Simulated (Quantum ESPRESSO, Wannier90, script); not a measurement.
# TB2J couplings of MnSe against self-consistent energies, part 2 of 2

How well do couplings taken about one state of MnSe predict the energy of another order?

Quantum ESPRESSO, Wannier90 and TB2J; PBE, plane waves, collinear spins.

So far. Step 2 (Self-consistent run): The run ends ferromagnetic, in the typed pattern. Step 7 (Couplings by TB2J, mesh 7×7×7): A run on the coarser mesh 5×5×5 gave -21.3 meV for the first shell, so the couplings aren't converged in the mesh.

The database entry behind the starting cell is an old determination (1938), so it need not match the best structure at ambient conditions.

### Step 8. Order with parallel moments +

Level of this step: PBE plane-wave DFT, collinear spins, PseudoDojo norm-conserving scalar-relativistic potentials (Quantum ESPRESSO).

Each order is converged on its own, with no rigid moments, to test what the couplings predict.

order.in

```
&control
  calculation = 'scf', prefix = 'w', outdir = './tmp', pseudo_dir = './pseudo'
/
&system
  ibrav = 0, nat = 2, ntyp = 2
  ecutwfc = 98
  occupations = 'smearing', smearing = 'fd', degauss = 0.003675
  nspin = 2
  starting_magnetization(1) = 0.450
/
&electrons
  conv_thr = 1e-07, mixing_beta = 0.25, mixing_mode = 'local-TF', electron_maxstep = 100
/
CELL_PARAMETERS angstrom
 0.00000000 2.91000000 2.91000000
 2.91000000 0.00000000 2.91000000
 2.91000000 2.91000000 0.00000000
ATOMIC_SPECIES
 Mn 1.0 Mn.upf
 Se 1.0 Se.upf
ATOMIC_POSITIONS crystal
 Mn 0.00000000 0.00000000 0.00000000
 Se 0.25000000 0.25000000 0.25000000
K_POINTS automatic
 9 9 9 0 0 0
```

On the command line:

```console
OMP_NUM_THREADS=1 mpirun -n 4 pw.x -nk 4 -in order.in > order.out
```

The log of the run:

```text
[excerpt: banner, timings and solver notes left out]
[banner, memory and clock lines left out]
     bravais-lattice index     =            0
     lattice parameter (alat)  =       7.7769  a.u.
     unit-cell volume          =     332.5872 (a.u.)^3
     number of atoms/cell      =            2
     number of atomic types    =            2
     number of electrons       =        31.00
[...]
xc contribution           =     -85.19364236 Ry
     ewald contribution        =    -235.51549340 Ry
     total magnetization       =     4.93 Bohr mag/cell
     absolute magnetization    =     4.93 Bohr mag/cell
     convergence has been achieved in  11 iterations
     XML data file, charge density, pseudopotentials, collected wavefunctions
                                        0.00s GPU  (     752 calls)
                                        0.00s GPU  (     752 calls)
[key lines of the parts left out:]
!    total energy              =    -460.36792162 Ry
the Fermi energy is     8.6310 ev
```

Run time: 31 s. Hardware: 4 MPI ranks of Intel Xeon Platinum 8375C at 2.90GHz (Ice Lake), shared host; 2.1 min of CPU time.

The typed signs were kept, and the largest moment is 4.24 μB.

### Step 9. Order antiferro q=(0,0,1/2) +−

The next order is run with the same settings on a mesh of roughly like spacing.

order.in

```
&control
  calculation = 'scf', prefix = 'w', outdir = './tmp', pseudo_dir = './pseudo'
/
&system
  ibrav = 0, nat = 4, ntyp = 3
  ecutwfc = 98
  occupations = 'smearing', smearing = 'fd', degauss = 0.003675
  nspin = 2
  starting_magnetization(1) = 0.450
  starting_magnetization(2) = -0.450
/
&electrons
  conv_thr = 1e-07, mixing_beta = 0.25, mixing_mode = 'local-TF', electron_maxstep = 100
/
CELL_PARAMETERS angstrom
 0.00000000 2.91000000 2.91000000
 2.91000000 0.00000000 2.91000000
 5.82000000 5.82000000 0.00000000
ATOMIC_SPECIES
 Mn1 1.0 Mn.upf
 Mn2 1.0 Mn.upf
 Se 1.0 Se.upf
ATOMIC_POSITIONS crystal
 Mn1 0.00000000 0.00000000 0.00000000
 Mn2 0.00000000 0.00000000 0.50000000
 Se 0.25000000 0.25000000 0.12500000
 Se 0.25000000 0.25000000 0.62500000
K_POINTS automatic
 10 10 5 0 0 0
```

The log of the run:

```text
[excerpt: banner, timings and solver notes left out]
[banner, memory and clock lines left out]
     bravais-lattice index     =            0
     lattice parameter (alat)  =       7.7769  a.u.
     unit-cell volume          =     665.1745 (a.u.)^3
     number of atoms/cell      =            4
     number of atomic types    =            3
     number of electrons       =        62.00
[...]
xc contribution           =    -170.33783302 Ry
     ewald contribution        =    -471.03098680 Ry
     total magnetization       =     0.00 Bohr mag/cell
     absolute magnetization    =     9.23 Bohr mag/cell
     convergence has been achieved in  11 iterations
     XML data file, charge density, pseudopotentials, collected wavefunctions
                                        0.00s GPU  (    1392 calls)
                                        0.00s GPU  (    1392 calls)
[key lines of the parts left out:]
!    total energy              =    -920.76352756 Ry
the Fermi energy is     8.5521 ev
```

Wall time 3.8 min (4 MPI ranks); 15 min of CPU time.

The typed signs were kept, and the largest moment is 4.11 μB.

### Step 10. Order antiferro q=(0,1/2,1/2) +−

The next order is run with the same settings on a mesh of roughly like spacing.

This run holds the same structure in another cell (b 4.115 → 8.231 Å, c 8.231 → 7.128 Å, α 60.0 → 30.0°, β 60.0 → 54.7°).

Changes to order.in since step 9:

```diff
@@ -16,4 +16,4 @@
  0.00000000 2.91000000 2.91000000
- 2.91000000 0.00000000 2.91000000
- 5.82000000 5.82000000 0.00000000
+ 5.82000000 0.00000000 5.82000000
+ 5.82000000 2.91000000 2.91000000
 ATOMIC_SPECIES
@@ -24,6 +24,6 @@
  Mn1 0.00000000 0.00000000 0.00000000
- Mn2 0.00000000 0.00000000 0.50000000
- Se 0.25000000 0.25000000 0.12500000
- Se 0.25000000 0.25000000 0.62500000
+ Mn2 0.00000000 0.50000000 0.00000000
+ Se 0.25000000 0.00000000 0.25000000
+ Se 0.25000000 0.50000000 0.25000000
 K_POINTS automatic
- 10 10 5 0 0 0
+ 9 9 9 0 0 0
```

The log of the run:

```text
[excerpt: banner, timings and solver notes left out]
[banner, memory and clock lines left out]
     bravais-lattice index     =            0
     lattice parameter (alat)  =       7.7769  a.u.
     unit-cell volume          =     665.1745 (a.u.)^3
     number of atoms/cell      =            4
     number of atomic types    =            3
     number of electrons       =        62.00
[...]
xc contribution           =    -170.32190192 Ry
     ewald contribution        =    -471.03098680 Ry
     total magnetization       =    -0.00 Bohr mag/cell
     absolute magnetization    =     9.07 Bohr mag/cell
     convergence has been achieved in  12 iterations
     XML data file, charge density, pseudopotentials, collected wavefunctions
                                        0.00s GPU  (    1957 calls)
                                        0.00s GPU  (    1957 calls)
[key lines of the parts left out:]
!    total energy              =    -920.77139190 Ry
the Fermi energy is     8.3829 ev
```

Wall time 7 min (4 MPI ranks).

The typed signs were kept, and the largest moment is 4.07 μB.

### Step 11. Prediction against energy

With E = −Σ J e·e over ordered pairs, the couplings give each order's energy by summing J times the product of the signs. Wavevectors q are fractions of the reciprocal vectors of the primitive cell. Both columns are counted from the first order, in meV a magnetic atom.

```
                     order  largest moment (μB)  self-consistent  from the couplings
                   ferro +                 4.24              0.0                 0.0
  antiferro q=(0,0,1/2) +−                 4.11           -188.3              -152.4
antiferro q=(0,1/2,1/2) +−                 4.07           -241.8              -275.0
```

### Step 12. Results

```json
{
 "energy of antiferro q=(0,0,1/2) +− above the first order": "-188.3 meV self-consistent, -152.4 meV from the couplings",
 "energy of antiferro q=(0,1/2,1/2) +− above the first order": "-241.8 meV self-consistent, -275.0 meV from the couplings"
}
```

**Reading.** For antiferro q=(0,0,1/2) +− the couplings predict -152.4 meV and the self-consistent runs give -188.3 meV, a ratio of 0.81. For antiferro q=(0,1/2,1/2) +− the couplings predict -275.0 meV and the self-consistent runs give -241.8 meV, a ratio of 1.14. Of the orders run, antiferro q=(0,1/2,1/2) +− lies lowest. The couplings aren't converged in the mesh, so the ratios are rough. The couplings reach to 7.1 Å, describe small rotations about one state, and rest on the on-site splitting alone; TB2J also has known faults with misplaced Wannier centres. Other orders than these were not tried.

[Logs and program files are shortened in this print: banners, set-up blocks, solver, clock and traceback lines can be left out without a mark of their own.]

[Logs are printed without paths, hosts, clocks, repeated set-up lines and the standing remarks that a program may print on its own settings, such as how far it seeks lower states.]

[Hosts, paths, dates, database ids (printed as entryN), source tags and the programs' standing remarks are cut or masked in the printed files.]

[Where a cell is said to come from a database of computed structures, the database is the Materials Project.]

[Lattice constants of own cells that a recipe calls measured were typed without a cited source.]

[This study's Quantum ESPRESSO runs used version 7.5.]
